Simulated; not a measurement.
# Charge state −1 of C_Ga in GaN (P6_3mc), part 2 of 2

Wanted: the geometry of C_Ga at charge −1 in GaN (P6_3mc), and the states that it brings. We take a cell of 72 host atoms with 1 Ga taken out and 1 C put in.

Plane-wave PAW DFT, r2SCAN; relaxation and single points of a defect supercell at fixed charge in a uniform background.

So far: Starting point; Relaxing the atoms, r2SCAN.

## (2) Relaxing the atoms, r2SCAN (continued)

Level of this step: plane-wave PAW DFT, r2SCAN; relaxation of all atoms of a defect supercell at fixed charge in a uniform background; PAW set soft_1.

The steps of the relaxation:

| step | energy less that of the first step (eV) | largest force component (eV/Å) |
| --- | --- | --- |
| 1 | 0.0000 | 2.1384 |
| 2 | -1.4090 | 1.0356 |
| 3 | -1.9168 | 0.3245 |
| 4 | -1.9506 | 0.2994 |
| 5 | -1.9871 | 0.5059 |
| 6 | -2.2933 | 1.0483 |
| 7 | -2.2638 | 4.8940 |
| 8 | -2.5341 | 1.2316 |
| 9 | -2.7168 | 0.4887 |
| 10 | -2.8409 | 0.3335 |
| 11 | -2.9134 | 0.7004 |
| 12 | -2.9286 | 0.1919 |
| 13 | -2.9361 | 0.1907 |
| 14 | -2.9444 | 0.1111 |
| 15 | -2.9455 | 0.0905 |
| 16 | -2.9467 | 0.0357 |
| 17 | -2.9469 | 0.0096 |

Relaxation step 7 was tried and not accepted.

The atoms that moved most (Å, from the sites as typed, ahead of the random displacement, the mean shift of all atoms taken out):

| atom | dx | dy | dz | length |
| --- | --- | --- | --- | --- |
| C34 | -0.655 | -0.388 | -0.095 | 0.768 |
| N40 | 0.031 | 0.017 | 0.537 | 0.538 |
| Ga9 | 0.047 | 0.028 | -0.241 | 0.247 |
| Ga38 | 0.032 | 0.023 | -0.196 | 0.200 |
| N11 | 0.018 | 0.034 | -0.141 | 0.146 |
| Ga10 | -0.107 | 0.082 | 0.044 | 0.142 |
| Ga2 | 0.013 | -0.123 | 0.045 | 0.131 |
| N35 | 0.076 | -0.058 | -0.078 | 0.123 |

The largest force component ends at 0.0096 eV/Å, within the tolerance of 0.02 eV/Å. The energy fell by 2.95 eV, counted from the randomly displaced start.

Neighbours of C34 at the end:

```csv
atom,distance (Å)
N11,1.248
N43,2.475
N35,2.475
Ga2,2.661
Ga10,2.680
N40,2.705
Ga13,2.904
Ga9,2.922
```

Among the atoms that came to bonding distance: N11–C34 1.25 Å (from 1.95).

## (3) Single point

The relaxed structure is kept and the sampling changed to a 2×2×2 shifted mesh. This run also reports how far each state near the gap is spread.

The sampling is now a 2×2×2 shifted mesh.

Contents of qm1.point/input.yaml:

```yaml
crystal:
  checkpoint: "../qm1.relax.run"
  host: checkpoint
total_charge: -1
basis:
  ecutwfc: 500
  xc_grid: 2
hamiltonian:
  xc: r2scan
  pseudopotentials: { kind: paw, paw: { folder: soft_1 } }
kpoints:
  mp_grid: { grid: [2, 2, 2], shift: [0.5, 0.5, 0.5] }
scf:
  occupations: { method: fermi_dirac, width: 0.01 }
  max_iter: 100
output:
  forces: true
  eigenvalues: true
  charged_corrections:
    epsilon: [5.83, 5.83, 6.02]
    static_epsilon: [10.1, 10.1, 11.19]
    defect_position: [0.444444, 0.555556, 0.499553]
  eigenstates: { localisation: true }
  populations: true
  band_densities: [{ bands: [v1, v1] }, { bands: [c1, c1] }]
  write_density: true
  write_potential: true
  volumetric_format: npy
checkpoint:
  read: "../qm1.relax.run"
  write: "../qm1.point.run"
  compress: false
  write_wavefunctions: false
  write_every: 100000
```

Started as:

```bash
> dft run input.yaml --threads 8 --pin off --max-ram 15073MiB --backend cpu --events-out ev --progress --plain --runs-dir out
```

Numbers of over 12 decimals in the logs are rounded to 6 here.

The log of the run:

```text
[...]
crystal.checkpoint: the structure is that of <dir>, a `relax` run, at its step 17: its result, under r2scan at a charge of -1 e; 72 atoms read, 0 with a starting moment; crystal.structure_sha256 for this input is
[...]
Crystal: 72 atoms, lattice volume = 818.845 Å³
Basis set: ecut = 500 eV, 20899 PW (Γ), exchange–correlation on 144×144×160 points (8 copies of the dense FFT grid, shifted against one another)
Bands: 392, of which v1, the nominal top of the filled ones, is band 320 counted from 1 (319 counted from 0)
Symmetry: 1 space group operations
[...]
k-points: 4 of 8 (time reversal used)
[...]
Stability of the state it starts from, as read at its close in the unpolarized treatment: not read negative (Ritz values of 1 − χ₀K, real part plus size of imaginary part, from 1.0 to 1.6, by its mixing steps under no symmetry)
[...]
SCF iter   8: F=-146792.455519 eV  HF=-146792.455519 eV  |F-HF|=5.82e-11  |Δ(HF+E_count)|=   1.19e-8  Δρ=1.38e-6  dr2=1.22e-8  dr2_τ=1.39e-9  ethr=1.56e-11  ⟨swp⟩=8.2  Hψ=9571  notcnv=0
SCF 1 converged in 8 iterations: F = -146792.455519 eV  dr2 = 1.22e-8
[...]
SCF converged after 8 iterations
Free energy (F): -146792.455519 eV
[...]
Internal energy: -146792.455519 eV  (E = F + TS)
E sigma→0 (E₀):  -146792.455519 eV
Fermi energy:    11.506299 eV
[...]
--- Forces (eV/Å), atoms counted from 1 ---
  atom   1  Ga    -0.00951803    -0.00302480    -0.01129305
  atom   2  Ga    -0.00681133    -0.07068231     0.00730567
  [... 8 atoms left out ...]
  atom  11  N      0.11046978    -0.06071155     0.14277904
  [... 14 atoms left out ...]
  atom  26  Ga     0.02967587    -0.01865933    -0.00125422
  [... 7 atoms left out ...]
  atom  34  C     -0.03792238     0.00227420    -0.09620129
  atom  35  N      0.03899586    -0.02717777    -0.00017607
  [... 4 atoms left out ...]
  atom  40  N     -0.04964250     0.00315229     0.08825234
  atom  41  Ga    -0.01307167     0.02769309     0.07637807
  atom  42  Ga     0.07132281    -0.04241248    -0.02398587
  atom  43  N     -0.04570226     0.04652290    -0.05666035
  [... 14 atoms left out ...]
  atom  58  Ga     0.01085359     0.00457533    -0.00049135
  [... 7 atoms left out ...]
  atom  66  Ga    -0.03060282    -0.00045496    -0.02065472
  [... 6 atoms left out ...]
  max |Σ_I F_I| component: 7.05e-3 eV/Å
[...]
F Makov-Payne    = n/a  (the rows are of the electrons' constant alone; dft place-levels tells what screens the charge)
[...]
--- Band table (eV) ---
[...]
[... further k-points left out ...]
--- Löwdin populations: 72 sites ---
  site symbol       q [e]
     0     Ga     12.1565
     1     Ga     12.1434
  [... 8 atoms left out ...]
    10      N      5.4196
  [... 14 atoms left out ...]
    25     Ga     12.1636
  [... 7 atoms left out ...]
    33      C      3.8727
    34      N      5.8094
  [... 4 atoms left out ...]
    39      N      5.8567
    40     Ga     12.1645
    41     Ga     12.1644
    42      N      5.8094
  [... 14 atoms left out ...]
    57     Ga     12.1608
  [... 7 atoms left out ...]
    65     Ga     12.1611
  [... 6 atoms left out ...]
  spilling = 0.001912 (of n_electrons = 640.000000)
--- Band densities, each state counted as filled ---
  window                                       electrons  max residual (eV)  cut levels
  bands: [v1, v1]                               2.000000             3.5e-9           0
  bands: [c1, c1]                               2.000000             8.9e-5           0
```

It took 3.6 min on 8 threads of Arm Neoverse N1, shared host; peak memory 7.3 GiB.

The column dr2 measures how far the density is from self-consistency, as an energy; F and HF (Harris–Foulkes) agree once it is small.

Under r2SCAN at a 2×2×2 shifted mesh the largest force component on this structure is 0.14 eV/Å, so it isn't at rest in these settings.

From eigenstates.tsv, first k-point; energies on the run's zero. The participation number counts the atoms that a state is spread over, of 72; bands count from 0.

```csv
spin,band,energy (eV),occupation,participation,largest share on,share
both,314,8.716,2.00,38.5,N39,0.06
both,315,8.829,2.00,35.4,N43,0.07
both,316,8.930,2.00,33.7,N40,0.07
both,317,9.480,2.00,8.5,N43,0.26
both,318,9.716,2.00,8.8,N35,0.23
both,319,10.427,2.00,5.8,N40,0.35
both,320,12.887,0.00,4.6,C34,0.44
both,321,13.103,0.00,11.6,C34,0.26
both,322,13.229,0.00,14.7,C34,0.23
both,323,13.909,0.00,57.9,Ga10,0.03
both,324,13.991,0.00,53.6,Ga2,0.05
```

Under r2SCAN at the first k-point of a 2×2×2 shifted mesh, the highest filled state is spread over 6 of 72 atoms, and the lowest empty one, 2.46 eV above it, is spread over 5 of 72 atoms.

Löwdin populations of the atoms near the centre, and their excess over far atoms of the same element, which can also hold differences between inequivalent host sites (the log counts sites from 0):

| atom | distance from the centre (Å) | electrons | excess |
| --- | --- | --- | --- |
| C34 | 0.77 | 3.873 | - |
| N11 | 1.97 | 5.420 | -0.411 |
| N43 | 2.05 | 5.809 | -0.021 |
| N35 | 2.06 | 5.809 | -0.021 |
| N40 | 2.49 | 5.857 | 0.026 |
| Ga66 | 3.10 | 12.161 | 0.004 |
| Ga58 | 3.10 | 12.161 | 0.004 |
| Ga26 | 3.14 | 12.164 | 0.007 |

Smooth density of the highest filled band in the ac plane at fractional y = 0.556, through the centre, with atoms of Ga and N and C within 0.45 Å of it.

Ten steps, logarithmic in the rise over the least value, from '_' (0.00 × 1e-1 Å⁻³) to '@' (6.83 × 1e-1 Å⁻³), each cell a mean:
```
______________________..::..__________________________
________________________..____________________________
____________________..::--::..________________________
__________________..--++**++--..______________________
__________________::++##%%##++::______________________
____________________--##@@##==..______________________
________________..::++@@@@**::________________________
________________..--++%%%%##==::________..____________
____________________::======--..______________________
________________..::::::........______________________
______________..--++****--..__________________________
______________..--**%%##++::__......____....__________
__________________--****==..__::::..______..__________
____________________::--..__..::::..__________________
____________________________......____________________
______________________________________________________
______________________________________________________
______________________________________________________
______..________________________________....__________
________________________....____________....__________
__________________________________________..__________
______________________________________________________
______________________________________________________
______________________..::____________________________
```
Columns run along a (9.5 Å), rows up along c (10.4 Å). Atoms in or near the plane, at fractional coordinates: Ga at (0.10, 0.50), N at (0.11, 0.19), Ga at (0.11, 0.00), N at (0.11, 0.69), C at (0.35, 0.49), N at (0.45, 0.18), Ga at (0.45, 0.98), N at (0.45, 0.74), Ga at (0.77, 0.50), N at (0.78, 0.19), Ga at (0.78, 0.00), N at (0.78, 0.69).

Smooth density of the lowest empty band in the ac plane at fractional y = 0.556, through the centre, with atoms of Ga and N and C within 0.45 Å of it.

Values in Å⁻³, 13 rows by 16 columns, each cell a mean:
```
0.00 0.00 0.00 0.00 0.00 0.00 0.00 0.00 0.00 0.00 0.00 0.00 0.00 0.00 0.00 0.00
0.00 0.00 0.00 0.00 0.00 0.00 0.00 0.00 0.00 0.00 0.00 0.00 0.00 0.00 0.00 0.00
0.00 0.00 0.00 0.00 0.00 0.00 0.00 0.02 0.01 0.00 0.00 0.00 0.00 0.00 0.00 0.00
0.00 0.01 0.01 0.00 0.00 0.00 0.02 0.03 0.00 0.00 0.00 0.00 0.01 0.01 0.00 0.00
0.00 0.01 0.01 0.00 0.01 0.01 0.00 0.00 0.00 0.00 0.00 0.00 0.01 0.01 0.00 0.00
0.00 0.00 0.00 0.00 0.03 0.08 0.03 0.00 0.00 0.00 0.00 0.00 0.00 0.00 0.00 0.00
0.00 0.00 0.01 0.01 0.02 0.09 0.11 0.06 0.01 0.00 0.00 0.00 0.00 0.00 0.00 0.00
0.00 0.01 0.01 0.01 0.00 0.01 0.09 0.05 0.00 0.00 0.00 0.00 0.00 0.00 0.00 0.00
0.00 0.00 0.00 0.00 0.01 0.00 0.00 0.00 0.00 0.00 0.00 0.00 0.00 0.00 0.00 0.00
0.00 0.00 0.00 0.00 0.01 0.00 0.00 0.00 0.00 0.00 0.00 0.00 0.00 0.00 0.00 0.00
0.00 0.01 0.02 0.00 0.00 0.00 0.02 0.02 0.00 0.00 0.00 0.00 0.01 0.01 0.00 0.00
0.00 0.00 0.00 0.00 0.00 0.00 0.00 0.00 0.00 0.00 0.00 0.00 0.00 0.00 0.00 0.00
0.00 0.00 0.00 0.00 0.00 0.00 0.00 0.00 0.00 0.00 0.00 0.00 0.00 0.00 0.00 0.00
```
Columns run along a (9.5 Å), rows up along c (10.4 Å). Atoms in or near the plane, at fractional coordinates: Ga at (0.10, 0.50), N at (0.11, 0.19), Ga at (0.11, 0.00), N at (0.11, 0.69), C at (0.35, 0.49), N at (0.45, 0.18), Ga at (0.45, 0.98), N at (0.45, 0.74), Ga at (0.77, 0.50), N at (0.78, 0.19), Ga at (0.78, 0.00), N at (0.78, 0.69).

Valence density in the ac plane at fractional y = 0.556, through the centre, with atoms of Ga and N and C within 0.45 Å of it. It is the smooth field of the valence electrons, not physical close to the nuclei.

Values in e/Å³, 13 rows by 16 columns, each cell a mean:
```
 1  6  5  0  0  0  4 16  1  0  0  1  8  2  0  0
 0  0  0  0  0  0  0  0  0  0  0  0  0  0  0  0
 0  0  0  0  0  0  1  2  1  0  0  0  0  0  0  0
 1  2  2  1  0  0  2  3  1  0  0  1  2  2  0  0
 0  2  2  0  0  0  0  0  0  0  0  1  2  1  0  0
 0  3  1  0  0  0  1  0  0  0  0  1  2  1  0  0
 1 18  7  0  0  1  1  0  0  0  0  3 23  3  0  0
 0  0  0  0  0  0  0  0  0  0  0  0  1  0  0  0
 0  0  0  0  0  0  0  0  0  0  0  0  0  0  0  0
 0  1  1  0  0  0  1  1  0  0  0  1  1  1  0  0
 1  3  3  1  0  0  2  3  1  0  0  1  3  2  0  0
 0  1  1  0  0  0  1  1  0  0  0  0  1  1  0  0
 1 12  9  0  0  0  2  8  1  0  0  1 17  4  0  0
```
Columns run along a (9.5 Å), rows up along c (10.4 Å). Atoms in or near the plane, at fractional coordinates: Ga at (0.10, 0.50), N at (0.11, 0.19), Ga at (0.11, 0.00), N at (0.11, 0.69), C at (0.35, 0.49), N at (0.45, 0.18), Ga at (0.45, 0.98), N at (0.45, 0.74), Ga at (0.77, 0.50), N at (0.78, 0.19), Ga at (0.78, 0.00), N at (0.78, 0.69).

From the caveats of place-levels on the r2SCAN run of this state at a 2×2×2 shifted mesh, each cut to its opening words:

- charge −1: it parts from the run at its places by a charge that spreads by about 1.9 Å along one vector (1.8 Å or more is wide), by its potential at epsilon [5.83, 5.83, [...]

## (4) What came out

| Item | Value |
| --- | --- |
| charge | −1 |
| total moment | none, the run has no spin polarisation |
| energy gained in the first finished relaxation of this state as set up | 2.95 eV, from the randomly displaced start |
| largest displacement from the ideal sites | 0.77 Å |
| neighbours of C34 | N 1.25, N 2.47, N 2.48, Ga 2.66, Ga 2.68, N 2.71 Å |
| move of C34 off its site | 0.77 Å |
| highest filled state at the first k-point | spread over 6 of 72 atoms |
| lowest empty state at the first k-point | 2.46 eV above it, spread over 5 of 72 atoms |

In words: At charge −1 the cell relaxes by 2.95 eV from its start (a figure that depends in part on that start) in its first finished relaxation; after the last one (r2SCAN) atoms stand up to 0.77 Å from the ideal sites; at the first k-point the highest filled state is spread over 6 of 72 atoms and the lowest empty one lies 2.46 eV above it. place-levels (r2SCAN) holds charge −1 at 0 μB, and puts (0/−1) at 3.77 eV above the valence top, with a gap of 2.35 eV. The energy fell by 2.947 eV from the randomly displaced start; against the sites as typed, C34 ends farthest off, by 0.77 Å, once the mean shift is taken out. C34 ends 0.77 Å from where it was put, so the defect's name tells the start alone. Against a neutral run at the same places, place-levels reads the difference in charge as wide (1.88 Å where it is widest against the cell, wide from 1.80 Å); the carrier so read can be that of either run. Keep in mind: r2SCAN makes the gap too small and tends to spread out bound carriers; force components of up to 0.14 eV/Å remain in a run at the final settings.

[Logs are printed without paths, hosts, clocks, repeated set-up lines and the standing remarks that a program may print on its own settings, such as how far it seeks lower states.]

[Hosts, paths, dates, database ids (printed as entryN), source tags and the programs' standing remarks are cut or masked in the printed files.]

[A defect's name tells the site on which it was built; relaxed atoms can leave that site.]

[For some hosts the program warned that the k-mesh of the response run may be too coarse for force constants and the static dielectric constant; such warnings are not shown here.]
